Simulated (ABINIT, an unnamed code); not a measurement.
# Excitons of BN (P6_3mc): kernels and approximations, part 3 of 3

Wanted: excitons and ε₂ of BN (P6_3mc), with cost.

ABINIT 10.8.3.22 (patched build) and the unnamed code; PBEsol and many-body steps on it, plane waves. Known limits of the many-body steps: not at the basis limit; coarse k mesh; bindings not settled in the k mesh.

So far. Step 9 (Dielectric constant by perturbation theory): The field response gives a mean ε∞ of 4.64, which the model screening below takes as its input. Step 11 (Empty states on the mesh, 6×6×4 mesh, 24 bands): On this mesh the gap is 5.434 eV.

The database entry behind the starting cell has ideal inner coordinates that were not refined, so it need not match the best structure at ambient conditions.

**13. Empty states on the mesh, 6×6×4 mesh, 24 bands**

This step: DFT, PBEsol, plane waves, norm-conserving pseudopotentials.

File run.abi:

```
acell 3*1.0 Angstrom
rprim 
  2.536000000002 -0.000000000000 0.000000000000
  -1.268000000000 2.196240423999 0.000000000000
  0.000000000000 0.000000000000 4.199000000000
ntypat 2
znucl 5 7
natom 4
typat 1 1 2 2
xred 
  0.666666666667 0.333333333333 0.000000000000
  0.333333333333 0.666666666667 0.500000000000
  0.666666666667 0.333333333333 0.375000000000
  0.333333333333 0.666666666667 0.875000000000
pp_dirpath "pseudos"
pseudos "B.upf, N.upf"
ecut 36
ngkpt 6 6 4
nshiftk 1
shiftk 0.11 0.21 0.31
kptopt 3
chksymbreak 0
iscf -2
irdden 1
istwfk *1
nband 24
nbdbuf 4
tolwfr 1e-09
nstep 60
prtvol 0
indata_prefix "in"
outdata_prefix "out"
tmpdata_prefix "tmp"
```

The run is started by

```sh
$ abinit run.abi > log
```

Numbers of over 12 decimals in the logs are rounded to 6 here.

Log:

```text
.Version 10.8.3.22 of ABINIT. v10.8.2 released Aug 2026.

 Symmetries : space group P6_3 m c (#186); Bravais hP (primitive hexag.)
[... echo of the input left out ...]
== DATASET  1 ==================================================================
-   mpi_nproc: 1, omp_nthreads: -1 (-1 if OMP is not activated)

--- !DatasetInfo
iteration_state: {dtset: 1, }
dimensions: {natom: 4, nkpt: 144, mband: 24, nsppol: 1, nspinor: 1, nspden: 1, mpw: 1651, }
cutoff_energies: {ecut:  36.0, pawecutdg:  -1.0, }
[...]
-0.43812   -0.28890   -0.08519    0.22692    0.23174    0.29400    0.30544    0.30974
   0.62048    0.62874    0.63801    0.67512    0.72204    0.75166    0.75701    0.90169
   1.06176    1.10882    1.16018    1.18360    1.26659    1.30372    1.31932    1.36099
 prteigrs : prtvol=0 or 1, do not print more k-points.

== END DATASET(S) ==============================================================
================================================================================

 -outvars: echo values of variables after computation  --------
            nband          24
             nkpt         144
          spgroup         186
 [... the other variables as echoed above ...]

 Calculation completed.
```

Numbers from this step:

| Quantity | Value |
| --- | --- |
| gap | 5.434 eV |
| k of the valence top | 0.0183, 0.035, 0.0775 |
| k of the conduction bottom | -0.315, -0.2983, 0.0775 |
| least direct gap | 8.387 eV |
| k points computed | 144 |
| lowest point of the top converged band, above the valence top | 21.91 eV |

On this mesh the gap is 5.434 eV.

**14. Denser, shifted k mesh (6×6×4)**

This step: Bethe-Salpeter equation on PBEsol with a scissors shift, plane waves, norm-conserving pseudopotentials.

Changes to run.abi since step 13:

```diff
@@ -22,10 +22,23 @@
 chksymbreak 0
-iscf -2
+istwfk *1
+occopt 1
+irdwfk 1
+optdriver 99
+bs_calctype 1
+mbpt_sciss 1.738 eV
+bs_loband 4
+nband 12
+bs_exchange_term 1
+bs_coulomb_term 21
+bs_coupling 0
+bs_algorithm 2
+bs_freq_mesh 0 16 0.1 eV
+zcut 0.15 eV
+ecuteps 3
+ecutwfn 18
+inclvkb 2
+mdf_epsinf 4.64
 irdden 1
-istwfk *1
-nband 24
-nbdbuf 4
-tolwfr 1e-09
-nstep 60
-prtvol 0
+bs_haydock_niter 300
+bs_haydock_tol -0.02 0
 indata_prefix "in"
```

The run is started by

```sh
$ abinit run.abi > log
```

Log:

```text
.Version 10.8.3.22 of ABINIT. v10.8.2 released Aug 2026.

 Symmetries : space group P6_3 m c (#186); Bravais hP (primitive hexag.)
[... echo of the input left out ...]
== DATASET  1 ==================================================================
-   mpi_nproc: 1, omp_nthreads: -1 (-1 if OMP is not activated)

--- !DatasetInfo
iteration_state: {dtset: 1, }
dimensions: {natom: 4, nkpt: 144, mband: 12, nsppol: 1, nspinor: 1, nspden: 1, mpw: 589, }
cutoff_energies: {ecut:  18.0, pawecutdg:  -1.0, }
[...]
0.1000   3.9266   0.0006   3.5508   0.0004   3.9707   0.0007
   0.2000   3.9273   0.0013   3.5512   0.0008   3.9714   0.0013
[...]
0.8000   3.9403   0.0052   3.5597   0.0034   3.9848   0.0054
   0.9000   3.9440   0.0059   3.5621   0.0038   3.9887   0.0061

== END DATASET(S) ==============================================================
================================================================================

 -outvars: echo values of variables after computation  --------
           etotal      0.0000000000E+00
            nband          12
             nkpt         144
          spgroup         186
 [... the other variables as echoed above ...]

 Calculation completed.
```

This step gave:

```yaml
direct_gap_of_the_transition_levels: 10.12 eV
transitions_in_the_window: 2880
coulomb_term_of_one_mesh_cell: 0.5881 eV
```

Mean over the three Cartesian directions of q; broadening 0.15 eV; transition window only. Limits: finite bands, cutoff and mesh; coarse k mesh; exciton not shown settled in the k mesh. The ε₂ by photon energy; read off at these points:

| photon energy (eV) | BSE | no electron-hole interaction | Kohn-Sham, no shift |
| --- | --- | --- | --- |
| 0.00 | 0 | 0 | 0 |
| 0.50 | 0.00333 | 0.00213 | 0.00327 |
| 1.00 | 0.00677 | 0.00427 | 0.00657 |
| 1.50 | 0.0104 | 0.00653 | 0.0101 |
| 2.00 | 0.0143 | 0.0089 | 0.0139 |
| 2.50 | 0.0185 | 0.0114 | 0.018 |
| 3.00 | 0.0233 | 0.0142 | 0.0227 |
| 3.50 | 0.0288 | 0.0172 | 0.028 |
| 4.00 | 0.0352 | 0.0206 | 0.0343 |
| 4.50 | 0.0429 | 0.0246 | 0.0418 |
| 5.00 | 0.0523 | 0.0292 | 0.0512 |
| 5.50 | 0.0643 | 0.0347 | 0.0632 |
| 6.00 | 0.0799 | 0.0413 | 0.0791 |
| 6.50 | 0.101 | 0.0495 | 0.101 |
| 7.00 | 0.131 | 0.0599 | 0.133 |
| 7.50 | 0.175 | 0.0735 | 0.186 |
| 8.00 | 0.247 | 0.092 | 0.290 |
| 8.50 | 0.38 | 0.118 | 0.711 |
| 9.00 | 0.701 | 0.159 | 1.91 |
| 9.50 | 2.41 | 0.231 | 3.35 |
| 10.00 | 6.87 | 0.414 | 7.59 |
| 10.50 | 14.2 | 1.40 | 12.2 |
| 10.80 | 19.9 | 2.07 | 15.6 |
| 11.00 | 17.9 | 2.37 | 14.7 |
| 11.20 | 20.2 | 3.13 | 12.5 |
| 11.50 | 17.9 | 5.67 | 9.99 |
| 12.00 | 8.79 | 9.87 | 8.80 |
| 12.50 | 6.07 | 15.5 | 6.63 |
| 13.00 | 4.90 | 11.6 | 6.83 |
| 13.50 | 4.14 | 10.1 | 7.82 |
| 14.00 | 4.45 | 7.70 | 6.68 |
| 14.50 | 4.57 | 6.45 | 5.67 |
| 15.00 | 3.22 | 7.35 | 3.52 |
| 15.50 | 2.49 | 7.72 | 2.93 |

**15. Window without empty bands**

Changes to run.abi since step 14:

```diff
@@ -17,6 +17,6 @@
 ecut 36
-ngkpt 6 6 4
+ngkpt 3 3 2
 nshiftk 1
-shiftk 0.11 0.21 0.31
-kptopt 3
+shiftk 0 0 0
+kptopt 1
 chksymbreak 0
@@ -28,17 +28,14 @@
 mbpt_sciss 1.738 eV
-bs_loband 4
-nband 12
+bs_loband 5
+nband 8
 bs_exchange_term 1
-bs_coulomb_term 21
+bs_coulomb_term 11
 bs_coupling 0
-bs_algorithm 2
-bs_freq_mesh 0 16 0.1 eV
+bs_algorithm 1
+bs_freq_mesh 0 13 0.1 eV
 zcut 0.15 eV
-ecuteps 3
+ecuteps 3.6
 ecutwfn 18
 inclvkb 2
-mdf_epsinf 4.64
-irdden 1
-bs_haydock_niter 300
-bs_haydock_tol -0.02 0
+irdscr 1
 indata_prefix "in"
```

The run is started by

```sh
$ abinit run.abi > log
```

Log:

```text
.Version 10.8.3.22 of ABINIT. v10.8.2 released Aug 2026.

 Symmetries : space group P6_3 m c (#186); Bravais hP (primitive hexag.)
================================================================================
 Values of the parameters that define the memory need of the present run
     intxc =       0    ionmov =       0      iscf =       7    lmnmax =       4
     lnmax =       4     mgfft =      32  mpssoang =       2    mqgrid =    3001
     natom =       4  nloc_mem =       1    nspden =       1   nspinor =       1
    nsppol =       1      nsym =      12    n1xccc =    2501    ntypat =       2
    occopt =       1   xclevel =       2
-    mband =           8        mffmem =           1         mkmem =           6
       mpw =         592          nfft =       12800          nkpt =           6
================================================================================
  Rough estimation (10% accuracy) of disk space for files :
================================================================================

--------------------------------------------------------------------------------
------------- Echo of variables that govern the present computation ------------
--------------------------------------------------------------------------------
 -outvars: echo values of preprocessed input variables --------
            acell      1.8897261259E+00  1.8897261259E+00  1.8897261259E+00 Bohr

     bs_algorithm           1
     bs_freq_mesh      0.00000000E+00  4.77741188E-01  3.67493222E-03 Hartree
        bs_loband           5
      chksymbreak           0
             ecut      1.80000000E+01 Hartree
          ecuteps      3.60000000E+00 Hartree
          ecutwfn      1.80000000E+01 Hartree
-          fftalg         112
           irdscr           1
[...]
--- Pseudopotential description ------------------------------------------------
- B Generated using ONCVPSP code by D. R. Hamann
-  5.00000   3.00000  180301                  znucl, zion, pspdat
12 -116133 1 -1 1534                          pspcod,pspxc,lmax,lloc,mmax
     nproj     2     2
  pspatm : epsatm=    3.20154509
         --- l  ekb(1:nproj) -->
[...]
pspatm: atomic psp has been read  and splines computed

- N Generated using ONCVPSP code by D. R. Hamann
-  7.00000   5.00000  180301                  znucl, zion, pspdat
12 -116133 1 -1 1058                          pspcod,pspxc,lmax,lloc,mmax
     nproj     2     2
  pspatm : epsatm=    5.26508482
         --- l  ekb(1:nproj) -->
             0    7.464189    0.625868
             1   -4.309714   -1.012941
 pspatm: atomic psp has been read  and splines computed

   2.70932157E+02                                ecore*ucvol(ha*bohr**3)
--------------------------------------------------------------------------------

 ==== K-mesh for the wavefunctions ====
 Number of points in the irreducible wedge :     6
 Reduced coordinates and weights :

     1)     0.00000000E+00  0.00000000E+00  0.00000000E+00       0.05556
     2)     3.33333333E-01  0.00000000E+00  0.00000000E+00       0.33333
     3)     3.33333333E-01  3.33333333E-01  0.00000000E+00       0.11111
[...]
Together with 12 symmetry operations and time-reversal symmetry
 yields    18 points in the full Brillouin Zone.

 ==== Q-mesh for the screening function ====
 Number of points in the irreducible wedge :     6
 Reduced coordinates and weights :

[...]
5)     3.33333333E-01  0.00000000E+00  5.00000000E-01       0.33333
     6)     3.33333333E-01  3.33333333E-01  5.00000000E-01       0.11111

 Together with 12 symmetry operations and time-reversal symmetry
 yields    18 points in the full Brillouin Zone.

--- !ERROR
message: |
    BSp%nbnds cannot be smaller than homo
    while BSp%nbnds = 8 and Dtset%nelect =    16.00

--- from the log ---
BSp%nbnds cannot be smaller than homo
    while BSp%nbnds = 8 and Dtset%nelect =    16.00
```

The run stopped with an error.

The program's words: BSp%nbnds cannot be smaller than homo while BSp%nbnds = 8 and Dtset%nelect =    16.00

The fault put into this input: window without empty bands.

**16. The runs together**

| run | mesh | transitions | broadening (eV) | direct gap (eV) | lowest state (eV) | binding (eV) | mesh cell's term (eV) | tallest peak (eV) | height |
| --- | --- | --- | --- | --- | --- | --- | --- | --- | --- |
| excitons | 3×3×2 | 540 | 0.15 | 10.184 | 8.948 | 1.236 | 1.051 | 10.40 | 70.3 |
| triplet (no exchange term) | 3×3×2 | 180 | 0.15 | 10.184 | 9.038 | 1.145 | 1.051 | - | - |
| beyond Tamm-Dancoff | 3×3×2 | 180 | 0.15 | 10.184 | 9.040 | 1.144 | 1.051 | 10.70 | 50.8 |
| RPA with local fields (no direct term) | 3×3×2 | 540 | 0.15 | 10.184 | - | - | - | 12.40 | 34.6 |
| model screening | 3×3×2 | 540 | 0.15 | 10.184 | - | - | 1.176 | 10.50 | 69.7 |
| denser, shifted k mesh (6×6×4) | 6×6×4 | 2880 | 0.15 | 10.125 | - | - | 0.588 | 11.20 | 20.2 |
| denser, shifted k mesh (6×6×4) | 6×6×4 | 2880 | 0.15 | 10.125 | - | - | 0.588 | 11.20 | 20.2 |

**17. Outcome**

- excitons: lowest state 8.948 eV (not settled in the k mesh)
- triplet (no exchange term): lowest state 9.038 eV (not settled in the k mesh)
- beyond Tamm-Dancoff: lowest state 9.040 eV (not settled in the k mesh)
- RPA with local fields (no direct term): tallest peak 12.4 eV
- model screening: tallest peak 10.5 eV
- denser, shifted k mesh (6×6×4): tallest peak 11.2 eV
- denser, shifted k mesh (6×6×4): tallest peak 11.2 eV

On the 3×3×2 mesh the lowest exciton lies at 8.948 eV, 1.236 eV below the direct gap; one cell of the mesh carries a screened Coulomb term of 1.05 eV by a cubic estimate, rough for this lattice, so this binding is not shown settled. That state is dark or weak; the first strong one lies at 9.258 eV. Bindings below are those of the lowest state. The rigid shift leaves the direct gap −0.61 eV from the G0W0 value, so all exciton energies with it are off by about as much; bindings are little touched. Triplet (no exchange term), against «excitons (3×3×2)»: the lowest state moves by +0.091 eV (keys changed: nband, bs_exchange_term and bs_freq_mesh). Triplets are dark. Beyond Tamm-Dancoff, against «excitons (3×3×2)»: the lowest state moves by +0.092 eV (keys changed: nband, bs_coupling and bs_freq_mesh). RPA with local fields (no direct term), against «excitons (3×3×2)»: the tallest peak goes from 10.40 eV to 12.40 eV (keys changed: bs_coulomb_term, bs_algorithm, bs_haydock_niter and bs_haydock_tol). Model screening, against «excitons (3×3×2)»: the tallest peak goes from 10.40 eV to 10.50 eV (keys changed: bs_coulomb_term, bs_algorithm, irdscr, mdf_epsinf, irdden, bs_haydock_niter and bs_haydock_tol). Denser, shifted k mesh (6×6×4), against «model screening (3×3×2)»: the tallest peak goes from 10.50 eV to 11.20 eV (keys changed: ngkpt, shiftk, kptopt, nband, ecuteps and the band window). Denser, shifted k mesh (6×6×4), against «denser, shifted k mesh (6×6×4)»: the tallest peak stays. For «beyond Tamm-Dancoff» the program prints the energy to 0.01 eV alone, so further digits and smaller shifts mean nothing. A rigid shift treats all transitions alike. In the G0W0 table the openings from the upper filled bands to the empty bands at the same k run from +2.34 to +3.38 eV (median +2.39), where the shift is +1.74 eV, so peaks stand off by such differences. Lines within a few meV of each other can be one level split by numerical noise, or distinct levels. Screening is static and electronic alone, and only transitions inside the band window count. The 3×3×2 mesh is coarse for this cell, which bears on the long-range parts of exchange and screening.

[Paths, hosts, dates, memory and timing lines, banners, echoed tables and standing remarks are left out of the program output.]

[Logs are printed without paths, hosts, clocks, repeated set-up lines and the standing remarks that a program may print on its own settings, such as how far it seeks lower states.]

[Runs of the session that timed out or met a known fault of the program may be left out.]

[Hosts, paths, dates, database ids (printed as entryN), source tags and the programs' standing remarks are cut or masked in the printed files.]

[G0W0 gaps are taken among the corrected bands and points alone; a level outside them can change the order at an edge.]

[Where the unnamed code stands beside ABINIT at settings called matched, ABINIT's density can come from a denser mesh and the files from another edition; pairs whose starting gaps differed by over 0.03 eV were left out, so agreement reads better than it is.]
